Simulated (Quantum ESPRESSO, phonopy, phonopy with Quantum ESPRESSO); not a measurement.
# BeS (F-43m): phonons against volume, part 8 of 8

Which modes of BeS drive its thermal expansion?

What experiment has found for this phase:
- heat capacity C_P per formula unit 34.2 J/mol/K and bulk modulus 105 GPa near room temperature (given in “High-Throughput Prediction of Finite-Temperature Properties using the Quasi-Harmonic Approximation”, 2016, arXiv:1603.06924)

Quantum ESPRESSO 7.5; DFT LDA, scalar-relativistic, plane waves, GBRV ultrasoft pseudopotentials.

So far. Step 24 (Lattice dynamics at this volume, V/V0 0.97): The time given is that of the 2 pw.x runs on displaced cells behind this step. Step 25 (Ground state at this cell, V/V0 1.05): The run ends at a pressure of -4.55 GPa.

The database entry behind the starting cell differs from later determinations by our own check (0.1 to 0.3 % short, probably kX units), so it need not match the best structure at ambient conditions.

## Step 26: Zone-centre response

In a polar crystal the Born charges and ε∞ give the long-range dipole term that a finite supercell misses. They are those of this k-mesh and were not tested on a denser one; where the gap is small they converge slowly, and the LO modes with them.

The input, ph.in:

```
phonons
 &inputph
    prefix='x',
    outdir='./tmp',
    fildyn='x.dyn',
    tr2_ph=1.0d-18,
    epsil=.true.,
 /
0.000000000 0.000000000 0.000000000
```

The input, scf.in:

```
 &control
    calculation='scf',
    prefix='x',
    outdir='./tmp',
    pseudo_dir='./pseudo',
    tprnfor=.true.,
    tstress=.true.,
 /
 &system
    ibrav=0,
    nat=2,
    ntyp=2,
    ecutwfc=45.0,
    ecutrho=270.0,
    occupations='fixed',
    nbnd=7,
 /
 &electrons
    conv_thr=1.0d-12,
    mixing_beta=0.7,
    electron_maxstep=100,
 /
ATOMIC_SPECIES
 Be      9.0122  Be.upf
 S      32.0600  S.upf
CELL_PARAMETERS angstrom
     0.000000000    2.438046609    2.438046609
     2.438046609    0.000000000    2.438046609
     2.438046609    2.438046609    0.000000000
ATOMIC_POSITIONS crystal
 Be     0.000000000   0.000000000   0.000000000
 S      0.250000000   0.250000000   0.250000000
K_POINTS automatic
 6 6 6 0 0 0
```

On the command line:

```
$ OMP_NUM_THREADS=1 mpirun -n 8 ph.x -nk 8 -in ph.in > ph.out
```

The program printed:

```text
[banner, memory and clock lines left out]
Program PHONON v.7.5

     ./tmp/x.save/

     IMPORTANT: XC functional enforced from input :
     Exchange-correlation= PZ
                           (   1   1   0   0   0   0   0)
     Any further DFT definition will be discarded
     Please, verify this is what you really want

     G-vector sticks info

     Reading collected, re-writing distributed wavefunctions in ./tmp/

     Number and degeneracy of irreps per q-point
       N         xq(1)         xq(2)         xq(3)   N irreps
[...]
freq (    1) =      -0.320703 [THz] =     -10.697510 [cm-1]
     freq (    2) =      -0.320703 [THz] =     -10.697510 [cm-1]
     freq (    3) =      -0.320703 [THz] =     -10.697510 [cm-1]
     freq (    4) =      16.565756 [THz] =     552.574137 [cm-1]
     freq (    5) =      16.565756 [THz] =     552.574137 [cm-1]
     freq (    6) =      16.565756 [THz] =     552.574137 [cm-1]
 **************************************************************************

     Mode symmetry, T_d (-43m)  point group:

     freq (   1-   3) =        -10.7  [cm-1]   --> T_2  G_15 P_4   I+R
     freq (   4-   6) =        552.6  [cm-1]   --> T_2  G_15 P_4   I+R
```

Elapsed: 12 s, on 8 MPI ranks of Arm Neoverse V2, shared host.

ε∞:

```
5.52 0.00 0.00
0.00 5.52 0.00
0.00 0.00 5.52
```

The Born charges sum to zero within 0.048 e; the rest is removed before use. Acoustic frequencies in this log differ from zero by the error of the sum rule, which ph.x does not impose.

## Step 27: A displaced supercell

One atom (for the harmonic constants) or a pair of atoms (for the cubic ones) is moved by a few hundredths of an ångström; the forces on all atoms give a column of force constants. The threshold is tight because the forces are small.

System of this step: BeS. The structure is monoclinic, space group Cm (No. 8). Conventional cell: a = 11.944 Å, b = 6.896 Å, c = 6.896 Å, α = 90.00°, β = 125.26°, γ = 90.00°. Nearest to Be lie 4 S at 2.10 to 2.13 Å. Be has 4 S at 2.11 Å nearest. Nearest to Be lie 4 S at 2.11 Å. Nearest to Be lie 4 S at 2.11 Å. Farther neighbours and most contacts between anions are not listed.

The input, disp-00001.in:

```
 &control
    calculation='scf',
    prefix='x',
    outdir='./tmp',
    pseudo_dir='./pseudo',
    tprnfor=.true.,
    disk_io='none',
 /
 &system
    ibrav=0,
    nat=16,
    ntyp=2,
    ecutwfc=45.0,
    ecutrho=270.0,
    occupations='fixed',
    nbnd=42,
 /
 &electrons
    conv_thr=1.0d-11,
    mixing_beta=0.7,
    electron_maxstep=100,
 /
ATOMIC_SPECIES
 Be      9.0122  Be.upf
 S      32.0600  S.upf
CELL_PARAMETERS angstrom
     0.000000000    4.876093218    4.876093218
     4.876093218    0.000000000    4.876093218
     4.876093218    4.876093218    0.000000000
ATOMIC_POSITIONS crystal
 Be     0.002900301   0.000000000   0.000000000
 Be     0.500000000   0.000000000   0.000000000
 Be     0.000000000   0.500000000   0.000000000
 Be     0.500000000   0.500000000   0.000000000
 Be     0.000000000   0.000000000   0.500000000
 Be     0.500000000   0.000000000   0.500000000
 Be     0.000000000   0.500000000   0.500000000
 Be     0.500000000   0.500000000   0.500000000
 S      0.125000000   0.125000000   0.125000000
 S      0.625000000   0.125000000   0.125000000
 S      0.125000000   0.625000000   0.125000000
 S      0.625000000   0.625000000   0.125000000
 S      0.125000000   0.125000000   0.625000000
 S      0.625000000   0.125000000   0.625000000
 S      0.125000000   0.625000000   0.625000000
 S      0.625000000   0.625000000   0.625000000
K_POINTS automatic
 3 3 3 0 0 0
```

On the command line:

```
$ OMP_NUM_THREADS=1 mpirun -n 4 pw.x -nk 4 -in disp-00001.in > disp-00001.out
```

The program printed:

```text
[banner, memory and clock lines left out]
Program PWSCF v.7.5

     Message from routine setup:
     using ibrav=0 with symmetry is DISCOURAGED, use correct ibrav instead

     G-vector sticks info

     bravais-lattice index     =            0
     lattice parameter (alat)  =      13.0312  a.u.
     unit-cell volume          =    1564.7415 (a.u.)^3
     number of atoms/cell      =           16
     number of atomic types    =            2
     number of electrons       =        80.00
[...]
atom    1 type  1   force =    -0.00020691   -0.00493987   -0.00493987
     atom    2 type  1   force =     0.00000360    0.00077501    0.00077501
     atom    3 type  1   force =     0.00037380   -0.00053920    0.00040333
[...]
atom   15 type  2   force =    -0.00001807   -0.00000743   -0.00000743
     atom   16 type  2   force =     0.00001769   -0.00000732   -0.00000732

     Total force =     0.008274     Total SCF correction =     0.000001
     Message from routine punch:
     Nothing written, as per user request (disk_io='none')
[key lines of the parts left out:]
!    total energy              =    -417.98662967 Ry
convergence has been achieved in  17 iterations
```

Run time: 58 s. Hardware: 4 MPI ranks; 3.9 min of CPU time.

## Step 28: Lattice dynamics at this volume, V/V0 1.05

This step: DFT LDA, scalar-relativistic, plane waves, GBRV ultrasoft pseudopotentials (phonopy with Quantum ESPRESSO 4.10.0 / 7.5).

The job ended after 59 s (8 threads; 7.8 min of CPU time).

No mode is imaginary beyond numerical noise along the path. The highest zone-centre mode (no LO–TO term) moved by -6.8 % for a volume change of +5.0 %.

The time given is that of the 2 pw.x runs on displaced cells behind this step.

## Step 29: Mode Grüneisen parameters

This step: DFT LDA, scalar-relativistic, plane waves, GBRV ultrasoft pseudopotentials (phonopy 4.10.0).

This step gave:

- share of modes with a negative Grüneisen parameter: 0.206

Mean Grüneisen, by row:

```tsv
T (K)	heat-capacity-weighted mean	root mean square
50	-0.059	0.328
100	0.144	0.531
200	0.54	0.89
300	0.705	1.011
500	0.805	1.078
800	0.84	1.101
```

The mean mode Grueneisen parameter by wavenumber:

```tsv
wavenumber (cm⁻¹)	mean mode Grueneisen parameter
11	-
34	-0.224
80	-0.128
102	-0.122
148	-0.104
170	-0.137
193	-0.103
239	0.147
261	0.299
284	0.396
330	0.985
352	1.02
398	-
420	-
443	-
489	-
511	-
534	1.83
580	1.51
602	1.39
648	1.09
670	1.01
```

Volume series, by row:

```tsv
V/V0	V (Å³/atom)	pressure (GPa)	E - E0 (meV/atom)	gap (eV)	zero-point energy (meV/atom)	lowest on the path (cm⁻¹)	highest at Gamma without the LO-TO term (cm⁻¹)
0.97	13.39	3.283	4.218	2.752	80.28	0	619.6
0.985	13.59	1.576	1.054	2.788	78.92	0	606.4
1	13.8	-0.011	0	2.823	77.57	0	593.5
1.015	14.01	-1.488	0.927	2.857	76.27	0	581
1.03	14.22	-2.863	3.7	2.888	74.98	0	568.8
1.05	14.49	-4.551	10.04	2.929	73.31	0	553
```

Table of optical frequency at Gamma without the LO-TO term, mode 4 by V/V0:

```tsv
V/V0	optical frequency at Gamma without the LO-TO term, mode 4 (cm⁻¹)
0.9700	620
0.9850	606
1.0000	594
1.0150	581
1.0300	569
1.0500	553
```

Grüneisen at points, by row:

```tsv
point	branch	frequency (cm⁻¹)	mode Grüneisen parameter
Γ	4	593.5	1.42
Γ	6	681.2	0.97
X	1	229	-0.29
X	3	377	1.08
X	4	541.7	1.85
X	6	674.9	0.97
U	1	212.2	-0.3
U	2	287.8	0.1
U	3	352.4	1.11
U	4	553.6	1.76
U	5	564.1	1.56
U	6	638.8	1.17
K	1	212.2	-0.3
K	2	287.8	0.1
K	3	352.4	1.11
K	4	553.6	1.76
K	5	564.1	1.56
K	6	638.8	1.17
L	1	161.7	-0.33
L	3	374	0.95
L	4	576.1	1.59
L	6	630.6	1.11
W	1	262.1	0.08
W	2	265.2	-0.05
W	3	346.1	1.15
W	4	547.3	1.83
W	5	590.5	1.22
W	6	616.8	1.42
```

## Step 30: Quasi-harmonic fit by phonopy

Numbers from this step:

```
volume expansion coefficient at 300 K : 15.72 1e-6/K
isothermal bulk modulus at 300 K      : 97.99 GPa
C_P at 300 K                          : 17.90 J/mol-atom/K
Grüneisen parameter at 300 K          : 0.726
```

Table of energy (each curve on its own zero) by volume; values in meV/atom:

```tsv
volume (Å³/atom)	static	F at 0 K	F at 300 K	F at 900 K
13.388	4.22	7.61	8.15	12.4
13.595	1.05	3.08	3.43	6.08
13.802	0	0.68	0.82	1.8
14.009	0.93	0.31	0.23	-0.47
14.216	3.7	1.8	1.49	-0.94
14.492	10.0	6.46	5.81	1.04
```

Phonopy-qha, vinet fit of F(V) at each temperature; no electronic free energy. Qha vinet, by row:

```tsv
T (K)	fitted volume (Å³/atom)	alpha_V (1e-6/K)	B_T (GPa)	C_P (J/mol-atom/K)	Grueneisen
100	13.95	1.27	99.38	5.596	0.1881
150	13.95	4.68	99.19	9.645	0.4039
200	13.95	8.9	98.87	13.12	0.5638
250	13.96	12.7	98.46	15.85	0.664
300	13.97	15.72	97.99	17.9	0.7262
350	13.98	18.05	97.48	19.42	0.7666
400	14	19.85	96.94	20.56	0.7942
450	14.01	21.27	96.38	21.42	0.814
500	14.03	22.4	95.82	22.08	0.8288
550	14.04	23.34	95.24	22.61	0.8403
600	14.06	24.12	94.64	23.03	0.8495
650	14.08	24.79	94.05	23.38	0.8572
700	14.09	25.38	93.44	23.67	0.8638
750	14.11	25.91	92.82	23.91	0.8695
800	14.13	26.4	92.2	24.12	0.8746
850	14.15	26.84	91.57	24.3	0.8792
```

Volume expansion coefficient, phonopy-qha, Vinet against temperature:

```tsv
temperature (K)	volume expansion coefficient, phonopy-qha, Vinet (1e-6/K)
75	0.36
100	1.27
125	2.77
150	4.68
175	6.8
200	8.9
225	10.9
250	12.7
275	14.3
300	15.7
325	17.0
350	18.1
375	19.0
400	19.9
425	20.6
450	21.3
475	21.9
500	22.4
525	22.9
550	23.3
575	23.7
600	24.1
625	24.5
650	24.8
675	25.1
700	25.4
725	25.7
750	25.9
775	26.2
800	26.4
825	26.6
850	26.8
875	27.1
```

The fit gives a volume expansion of 15.7 × 10⁻⁶/K at 300 K.

## Step 31: Outcome

| Item | Value |
| --- | --- |
| volume expansion coefficient at 300 K | 15.72 1e-6/K |
| isothermal bulk modulus at 300 K | 97.99 GPa |
| C_P at 300 K | 17.90 J/mol-atom/K |
| Grüneisen parameter at 300 K | 0.726 |
| mean mode Grüneisen parameter at 300 K | 0.705 |

What this shows: Near room temperature BeS expands by 15.7 × 10⁻⁶/K in volume by LDA, with C_P = 17.9 J/(mol K) per mole of atoms and B_T = 98.0 GPa. The q-mesh is coarse, and the expansion can converge slowly with it. C_P at room temperature is 72 % of the classical 3R an atom, so the stiffest modes are still partly frozen out. A measured bulk modulus near room temperature is 105 GPa (arXiv:1603.06924); the calculated 98.0 GPa differs by -7 %. The table does not say whether its value is isothermal or adiabatic. A measured heat capacity per formula unit near room temperature is 34.2 J/mol/K (arXiv:1603.06924); the calculated 35.8 J/mol/K differs by +5 %. The heat-capacity-weighted Grüneisen parameter goes from -0.059 at 50 K to 0.84 at 800 K; 21 % of the modes stiffen on expansion. Weighting γ by the density of states and each mode's heat capacity at 300 K, the lowest third of the frequency range (cuts at 230 and 460 cm⁻¹) pulls the cell inward, while the rest pushes it outward. Among the labelled points γ is largest for branch 4 at X (542 cm⁻¹, 1.9) and most negative for branch 1 at L (162 cm⁻¹, -0.33). The supercell is small: only its own wavevectors are exact, and branches between them are interpolated and can be misplaced.

[Logs are printed without paths, hosts, clocks, repeated set-up lines and the standing remarks that a program may print on its own settings, such as how far it seeks lower states.]

[Hosts, paths, dates, database ids (printed as entryN), source tags and the programs' standing remarks are cut or masked in the printed files.]

[A step with changed settings may run another functional than the one named; its input shows which.]

[Of the runs on displaced cells, only some may be shown.]
